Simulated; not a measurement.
## Ba2PF (model structure): what the settings do to the optical spectrum

Settings are changed, step by step, from a base run on Ba2PF (model structure). The structure is a model built here, which may or may not match a known phase. It was built so: All Cl replaced by F and N replaced by P in the R-3m structure of Ba2NCl.

Program: an electronic-structure code. Level of theory: DFT, PBE, plane-wave PAW, default files, scalar-relativistic, independent-particle optical response without local fields. Results are calculated unless marked as measured.

Most raw output is cut from this account.

## 1. The structure

It takes space group R-3m (No. 166, trigonal). Conventional cell: a = 4.077 Å, b = 4.077 Å, c = 22.636 Å, α = 90.00°, β = 90.00°, γ = 120.00°. Ba has 3 P at 2.77 Å and 3 F at 3.30 Å nearest. Nearest to P lie 6 Ba at 2.77 Å. F has 6 Ba at 3.30 Å nearest. All Cl replaced by F and N replaced by P in the R-3m structure of Ba2NCl. Farther neighbours and most contacts between anions are not listed.

## 2. Relaxation

Spectra hang on bond lengths, so the cell is first brought to its minimum.

This step: DFT, PBE, plane-wave PAW, default files, scalar-relativistic, relaxation.

input.yaml reads:

```yaml
crystal:
  lattice:
    - [2.03837759, 1.17685785, 7.54520794]
    - [-2.03837759, 1.17685785, 7.54520794]
    - [0.0, -2.3537157, 7.54520794]
  atoms:
    - { symbol: Ba, position: [0.76854418, 0.76854418, 0.76854418] }
    - { symbol: Ba, position: [0.23145582, 0.23145582, 0.23145582] }
    - { symbol: P, position: [0.5, 0.5, 0.5] }
    - { symbol: F, position: [0.0, 0.0, 0.0] }
kpoints:
  mp_grid: { grid: [7, 7, 7] }
scf:
  occupations: { method: fermi_dirac, width: 0.05 }
hamiltonian:
  xc: pbe
  pseudopotentials: { kind: paw }
output:
  forces: true
  stress: true
relax:
  f_tol: 0.02
  max_steps: 50
  cell: {}
```

Launch:

```bash
$ dft run input.yaml --threads 4 --pin off --max-ram 8192MiB --backend cpu --events-out ev --progress --plain --runs-dir out
```

The job ended after 14 s (4 threads of Intel Xeon Platinum 8375C at 2.90GHz (Ice Lake), shared host; peak memory 0.56 GiB).

Relaxation path:

| step | energy less that of the first step (eV) | largest force component (eV/Å) | pressure (GPa) | volume (Å³) |
| --- | --- | --- | --- | --- |
| 1 | 0.0000 | 5.1596 | 17.64 | 108.60 |
| 2 | -1.8774 | 2.0818 | 6.73 | 114.87 |
| 3 | -2.4607 | 0.7080 | 2.13 | 118.70 |
| 4 | -2.5860 | 0.3187 | 0.35 | 120.10 |
| 5 | -2.6021 | 0.0379 | -0.17 | 119.63 |
| 6 | -2.6043 | 0.0012 | -0.09 | 118.80 |
| 7 | -2.6046 | 0.0019 | -0.01 | 118.44 |
| 8* | -2.6454 | 0.0033 | 0.49 | 118.44 |
| 9 | -2.6497 | 0.0208 | 0.12 | 119.53 |
| 10 | -2.6496 | 0.0008 | 0.00 | 119.84 |
| 11* | -2.6508 | 0.0009 | 0.00 | 119.84 |

Relaxation steps marked * repeat the geometry before them on a plane-wave basis chosen anew for their cell, so energy and pressure can jump there.

Forces are held to the 12 operations that the run works with; a distortion that breaks them can't arise in this run.

| conventional cell, symmetrised | before | after | change |
| --- | --- | --- | --- |
| a (Å) | 4.077 | 4.511 | +10.7 % |
| b (Å) | 4.077 | 4.511 | +10.7 % |
| c (Å) | 22.636 | 20.399 | -9.9 % |
| volume (Å³/atom) | 27.15 | 29.96 | +10.3 % |

The atoms that moved most (Å, as changes of fractional coordinates times the final cell):

| atom | dx | dy | dz | length |
| --- | --- | --- | --- | --- |
| Ba1 | 0.000 | 0.000 | -0.416 | 0.416 |
| Ba2 | 0.000 | 0.000 | 0.416 | 0.416 |

The relaxation ends with a largest force component of 9.1e-4 eV/Å and a pressure of 0.00 GPa.

## 3. Spectrum

With the density converged, the vertical transitions are summed over the zone.

This step: DFT, PBE, plane-wave PAW, default files, scalar-relativistic, independent-particle optical response without local fields.

input.yaml reads:

```yaml
crystal:
  lattice:
    - [2.2556008842, 1.3022717777, 6.7995755141]
    - [-2.2556008842, 1.3022717777, 6.7995755141]
    - [0.0, -2.6045435553, 6.7995755141]
  atoms:
    - { symbol: Ba, position: [0.7481342313, 0.7481342313, 0.7481342313] }
    - { symbol: Ba, position: [0.2518657687, 0.2518657687, 0.2518657687] }
    - { symbol: P, position: [0.5, 0.5, 0.5] }
    - { symbol: F, position: [0.0, 0.0, 0.0] }
kpoints:
  mp_grid: { grid: [6, 6, 6] }
scf:
  occupations: { method: fixed }
hamiltonian:
  xc: pbe
  pseudopotentials: { kind: paw }
output:
  optics:
    e_range: [0, 22]
    de: 0.05
    sigma: 0.1
    nscf_kmesh: { grid: [8, 8, 8] }
    bands: { spectra_wanted_up_to: 22 }
```

Elapsed: 37 s, on 4 threads; peak memory 1.9 GiB.

Numbers from this step:

```
electronic dielectric constant ε∞, mean over x, y and z (by symmetry where fewer were run)                                                          : 7.061
absorption onset, first axis (α over 10⁴ cm⁻¹, or the direct gap if that lies higher)                                                               : 1.183 eV
main peak of Im epsilon, first axis                                                                                                                 : 5.120 eV
photocurrent from vertical transitions in a film 500 nm thick on a perfect mirror (two passes), AM1.5G, no front reflection, all carriers collected : 40.55 mA/cm²
least direct gap on the mesh                                                                                                                        : 1.183 eV
bands summed                                                                                                                                        : 70
spectra valid up to                                                                                                                                 : 22.56 eV
program's estimate of the k-sum error in Im epsilon                                                                                                 : 0.17 %
electrons in the f-sum                                                                                                                              : 26.18
```

The Im ε has structure finer than the step of the table below, so its rows give means over 0.5 eV, whole bins alone (the curve runs from 0 to 22 eV). Peaks (eV: height): E ∥ x or y 2.45: 5.34, 3.65: 5.70, 5.10: 6.09, 16.60: 2.75; E ∥ z 3.20: 12.1, 4.75: 6.48, 6.50: 5.66, 15.65: 3.09.

Im ε against photon energy; means over each step:

| photon energy (eV) | E ∥ x or y | E ∥ z |
| --- | --- | --- |
| 0.5 | 0 | 0 |
| 1.0 | 0.279 | 0.00639 |
| 1.5 | 3.03 | 1.10 |
| 2.0 | 3.66 | 2.44 |
| 2.5 | 4.71 | 7.05 |
| 3.0 | 4.05 | 9.55 |
| 3.5 | 5.49 | 8.80 |
| 4.0 | 4.97 | 4.69 |
| 4.5 | 5.37 | 5.54 |
| 5.0 | 5.80 | 4.91 |
| 5.5 | 5.30 | 3.15 |
| 6.0 | 5.40 | 3.86 |
| 6.5 | 4.99 | 4.74 |
| 7.0 | 3.30 | 2.71 |
| 7.5 | 2.13 | 2.15 |
| 8.0 | 1.79 | 1.38 |
| 8.5 | 1.25 | 1.12 |
| 9.0 | 1.33 | 1.08 |
| 9.5 | 0.921 | 0.981 |
| 10.0 | 0.978 | 1.07 |
| 10.5 | 1.03 | 0.985 |
| 11.0 | 0.695 | 0.776 |
| 11.5 | 0.925 | 0.891 |
| 12.0 | 1.02 | 1.02 |
| 12.5 | 0.711 | 0.749 |
| 13.0 | 0.590 | 0.549 |
| 13.5 | 0.786 | 0.826 |
| 14.0 | 1.35 | 1.46 |
| 14.5 | 1.83 | 2.02 |
| 15.0 | 1.44 | 2.11 |
| 15.5 | 2.00 | 2.80 |
| 16.0 | 1.84 | 2.31 |
| 16.5 | 2.51 | 2.20 |
| 17.0 | 2.26 | 1.93 |
| 17.5 | 1.80 | 1.54 |
| 18.0 | 2.17 | 1.85 |
| 18.5 | 2.26 | 1.81 |
| 19.0 | 1.68 | 1.67 |
| 19.5 | 1.49 | 1.41 |
| 20.0 | 1.08 | 0.881 |
| 20.5 | 1.04 | 0.868 |
| 21.0 | 0.848 | 0.986 |
| 21.5 | 0.567 | 0.704 |

## 4. Sum at the mesh points, 8×8×8

Without k·p interpolation the sum runs over the mesh points alone, as most programs do it; it is cheaper and noisier.

input.yaml, as its differences from that of step 3:

```diff
@@ -23,2 +23,3 @@
     nscf_kmesh: { grid: [8, 8, 8] }
+    kdotp_interpolation: "off"
     bands: { spectra_wanted_up_to: 22 }
```

The job ended after 11 s (4 threads; peak memory 0.81 GiB).

Numbers from this step:

- electronic dielectric constant ε∞, mean over x, y and z (by symmetry where fewer were run): 7.082
- spectra valid up to: 22.74 eV

The sum runs over mesh points 0.20 Å⁻¹ apart with no interpolation, so peaks are partly noise of the mesh and static values carry its error.

The Im ε, E ∥ x or y has structure finer than the step of the table below, so its rows give means over 1 eV, whole bins alone (the curve runs from 0 to 22 eV). Peaks (eV: height): base run 2.5: 5.34, 3.6: 5.70, 5.1: 6.09, 16.6: 2.75; sum at the mesh points, 8×8×8 1.8: 4.72, 2.5: 5.57, 3.3: 5.99, 3.6: 5.87, 5.0: 6.09, 5.6: 5.68, 6.1: 5.88.

The runs together, line E ∥ x or y. Im ε, E ∥ x or y against photon energy; means over each step:

| photon energy (eV) | base run | sum at the mesh points, 8×8×8 |
| --- | --- | --- |
| 1 | 0.838 | 0.909 |
| 2 | 3.87 | 3.86 |
| 3 | 4.52 | 4.51 |
| 4 | 5.15 | 5.17 |
| 5 | 5.63 | 5.57 |
| 6 | 5.34 | 5.34 |
| 7 | 3.35 | 3.40 |
| 8 | 1.76 | 1.75 |
| 9 | 1.21 | 1.21 |
| 10 | 0.973 | 0.969 |
| 11 | 0.808 | 0.825 |
| 12 | 0.948 | 0.951 |
| 13 | 0.616 | 0.613 |
| 14 | 1.38 | 1.38 |
| 15 | 1.66 | 1.67 |
| 16 | 2.01 | 2.00 |
| 17 | 2.24 | 2.22 |
| 18 | 2.13 | 2.15 |
| 19 | 1.78 | 1.78 |
| 20 | 1.16 | 1.16 |
| 21 | 0.843 | 0.838 |

ε∞ goes from 7.06 to 7.08 and the least direct gap stays at 1.18 eV, in 31 % of the base run's time.

## 5. Norm-conserving files

Norm-conserving potentials need a higher cutoff and treat the core region otherwise than PAW, so they check the potentials.

This step: DFT, PBE, plane waves, norm-conserving files, scalar-relativistic, independent-particle optical response without local fields.

input.yaml, as its differences from that of step 4:

```diff
@@ -16,3 +16,3 @@
   xc: pbe
-  pseudopotentials: { kind: paw }
+  pseudopotentials: { kind: nc }
 output:
@@ -23,3 +23,2 @@
     nscf_kmesh: { grid: [8, 8, 8] }
-    kdotp_interpolation: "off"
     bands: { spectra_wanted_up_to: 22 }
```

Wall time 1.9 min (4 threads); peak memory 3.8 GiB; 7.4 min of CPU time.

Numbers from this step:

* electronic dielectric constant ε∞, mean over x, y and z (by symmetry where fewer were run): 7.076
* absorption onset, first axis (α over 10⁴ cm⁻¹, or the direct gap if that lies higher): 1.184 eV
* main peak of Im epsilon, first axis: 5.122 eV
* photocurrent from vertical transitions in a film 500 nm thick on a perfect mirror (two passes), AM1.5G, no front reflection, all carriers collected: 40.48 mA/cm²
* least direct gap on the mesh: 1.184 eV
* spectra valid up to: 22.57 eV
* program's estimate of the k-sum error in Im epsilon: 0.15 %
* electrons in the f-sum: 26.69

The Im ε, E ∥ x or y has structure finer than the step of the table below, so its rows give means over 0.5 eV, whole bins alone (the curve runs from 0 to 22 eV). Peaks (eV: height): base run 2.45: 5.34, 3.65: 5.70, 5.10: 6.09, 16.60: 2.75; norm-conserving files 2.45: 5.32, 3.65: 5.70, 5.10: 6.11, 16.60: 2.82.

The runs together, line E ∥ x or y. Im ε, E ∥ x or y against photon energy; means over each step:

| photon energy (eV) | base run | norm-conserving files |
| --- | --- | --- |
| 0.5 | 0 | 0 |
| 1.0 | 0.279 | 0.273 |
| 1.5 | 3.03 | 3.02 |
| 2.0 | 3.66 | 3.67 |
| 2.5 | 4.71 | 4.69 |
| 3.0 | 4.05 | 4.04 |
| 3.5 | 5.49 | 5.49 |
| 4.0 | 4.97 | 4.97 |
| 4.5 | 5.37 | 5.37 |
| 5.0 | 5.80 | 5.81 |
| 5.5 | 5.30 | 5.32 |
| 6.0 | 5.40 | 5.43 |
| 6.5 | 4.99 | 5.02 |
| 7.0 | 3.30 | 3.34 |
| 7.5 | 2.13 | 2.16 |
| 8.0 | 1.79 | 1.80 |
| 8.5 | 1.25 | 1.24 |
| 9.0 | 1.33 | 1.30 |
| 9.5 | 0.921 | 0.891 |
| 10.0 | 0.978 | 0.969 |
| 10.5 | 1.03 | 1.03 |
| 11.0 | 0.695 | 0.700 |
| 11.5 | 0.925 | 0.934 |
| 12.0 | 1.02 | 1.03 |
| 12.5 | 0.711 | 0.716 |
| 13.0 | 0.590 | 0.585 |
| 13.5 | 0.786 | 0.786 |
| 14.0 | 1.35 | 1.36 |
| 14.5 | 1.83 | 1.86 |
| 15.0 | 1.44 | 1.47 |
| 15.5 | 2.00 | 2.04 |
| 16.0 | 1.84 | 1.88 |
| 16.5 | 2.51 | 2.57 |
| 17.0 | 2.26 | 2.33 |
| 17.5 | 1.80 | 1.86 |
| 18.0 | 2.17 | 2.24 |
| 18.5 | 2.26 | 2.34 |
| 19.0 | 1.68 | 1.75 |
| 19.5 | 1.49 | 1.55 |
| 20.0 | 1.08 | 1.12 |
| 20.5 | 1.04 | 1.08 |
| 21.0 | 0.848 | 0.875 |
| 21.5 | 0.567 | 0.578 |

ε∞ goes from 7.06 to 7.08, the least direct gap stays at 1.18 eV, the onset stays at 1.18 eV and the main peak stays at 5.12 eV, at 3.0 times the base run's time.

## 6. All-electron LAPW

An all-electron basis checks the pseudopotential approximation; it sums at mesh points, without interpolation.

This step: DFT, PBE, all-electron LAPW, scalar-relativistic, independent-particle optical response without local fields.

input.yaml, as its differences from that of step 5:

```diff
@@ -16,3 +16,3 @@
   xc: pbe
-  pseudopotentials: { kind: nc }
+  pseudopotentials: { kind: all_electron, lapw: {} }
 output:
```

Run time: 28 s. Hardware: 4 threads; peak memory 0.91 GiB; 1.8 min of CPU time.

Numbers from this step:

| Property | Result |
| --- | --- |
| electronic dielectric constant ε∞, mean over x, y and z (by symmetry where fewer were run) | 7.086 |
| least direct gap on the mesh | 1.183 eV |
| bands summed | 105 |
| spectra valid up to | 28.14 eV |
| electrons in the f-sum | 46.69 |

The sum runs over mesh points 0.20 Å⁻¹ apart with no interpolation, so peaks are partly noise of the mesh and static values carry its error.

The Im ε, E ∥ x or y has structure finer than the step of the table below, so its rows give means over 1 eV, whole bins alone (the curve runs from 0 to 22 eV). Peaks (eV: height): base run 2.5: 5.34, 3.6: 5.70, 5.1: 6.09, 16.6: 2.75; all-electron LAPW 1.8: 4.72, 2.5: 5.57, 3.3: 5.98, 3.6: 5.87, 5.0: 6.09, 5.6: 5.69, 6.1: 5.88.

The runs together, line E ∥ x or y. Table of Im ε, E ∥ x or y by photon energy; means over each step:

| photon energy (eV) | base run | all-electron LAPW |
| --- | --- | --- |
| 1 | 0.838 | 0.907 |
| 2 | 3.87 | 3.86 |
| 3 | 4.52 | 4.52 |
| 4 | 5.15 | 5.17 |
| 5 | 5.63 | 5.56 |
| 6 | 5.34 | 5.34 |
| 7 | 3.35 | 3.40 |
| 8 | 1.76 | 1.75 |
| 9 | 1.21 | 1.21 |
| 10 | 0.973 | 0.969 |
| 11 | 0.808 | 0.825 |
| 12 | 0.948 | 0.951 |
| 13 | 0.616 | 0.612 |
| 14 | 1.38 | 1.38 |
| 15 | 1.66 | 1.67 |
| 16 | 2.01 | 2.00 |
| 17 | 2.24 | 2.22 |
| 18 | 2.13 | 2.15 |
| 19 | 1.78 | 1.78 |
| 20 | 1.16 | 1.16 |
| 21 | 0.843 | 0.837 |

ε∞ goes from 7.06 to 7.09 and the least direct gap stays at 1.18 eV, in 74 % of the base run's time. This run lacks the estimate for the higher bands; the summed bands alone gave 7.03 in the other. Part of this change is the error of a sum at mesh points without interpolation, not the method.

## 7. Cost and result

Times are for 4 threads of Intel Xeon Platinum 8375C at 2.90GHz (Ice Lake), shared host. The runs compared:

| no. | run | electronic dielectric constant ε∞, mean over x, y and z (by symmetry where fewer were run) | least direct gap on the mesh (eV) | time | memory (GiB) |
| --- | --- | --- | --- | --- | --- |
| 1 | spectrum | 7.061 | 1.183 | 37 s | 1.9 |
| 2 | sum at the mesh points, 8×8×8 (k not converged) | 7.082 | 1.183 | 11 s | 0.81 |
| 3 | norm-conserving files | 7.076 | 1.184 | 1.9 min | 3.8 |
| 4 | all-electron LAPW (k not converged) | 7.086 | 1.183 | 28 s | 0.91 |

## 8. Results

* electronic dielectric constant ε∞, mean over x, y and z (by symmetry where fewer were run) (independent particles): 7.06
* absorption onset, first axis (α over 10⁴ cm⁻¹, or the direct gap if that lies higher): 1.18 eV
* main peak of Im epsilon, first axis: 5.12 eV
* photocurrent from vertical transitions in a film 500 nm thick on a perfect mirror (two passes), AM1.5G, no front reflection, all carriers collected: 40.5 mA/cm²

ε∞ changes by under 1 % in “all-electron LAPW, against the summed bands alone”, “sum at the mesh points, 8×8×8” and “norm-conserving files”. Absorption passes 10⁴ cm⁻¹ from the direct gap on, 1.18 eV, in the infrared, so it absorbs across the visible. Excitons and phonon-assisted transitions are missing, and so are local fields; PBE gaps are as a rule too small, which pulls the onset down and ε∞ up. In the base run ε includes the program's bounded estimate of what the bands above those summed add. Spin-orbit coupling is left out although heavy atoms are present. The cell grew by 10 % in the relaxation, which can come from the guessed start or, where layers or molecules are weakly bound, from the missing dispersion term; a larger cell lowers ε.

[Logs are printed without paths, hosts, clocks, repeated set-up lines and the standing remarks that a program may print on its own settings, such as how far it seeks lower states.]

[Hosts, paths, dates, database ids (printed as entryN), source tags and the programs' standing remarks are cut or masked in the printed files.]
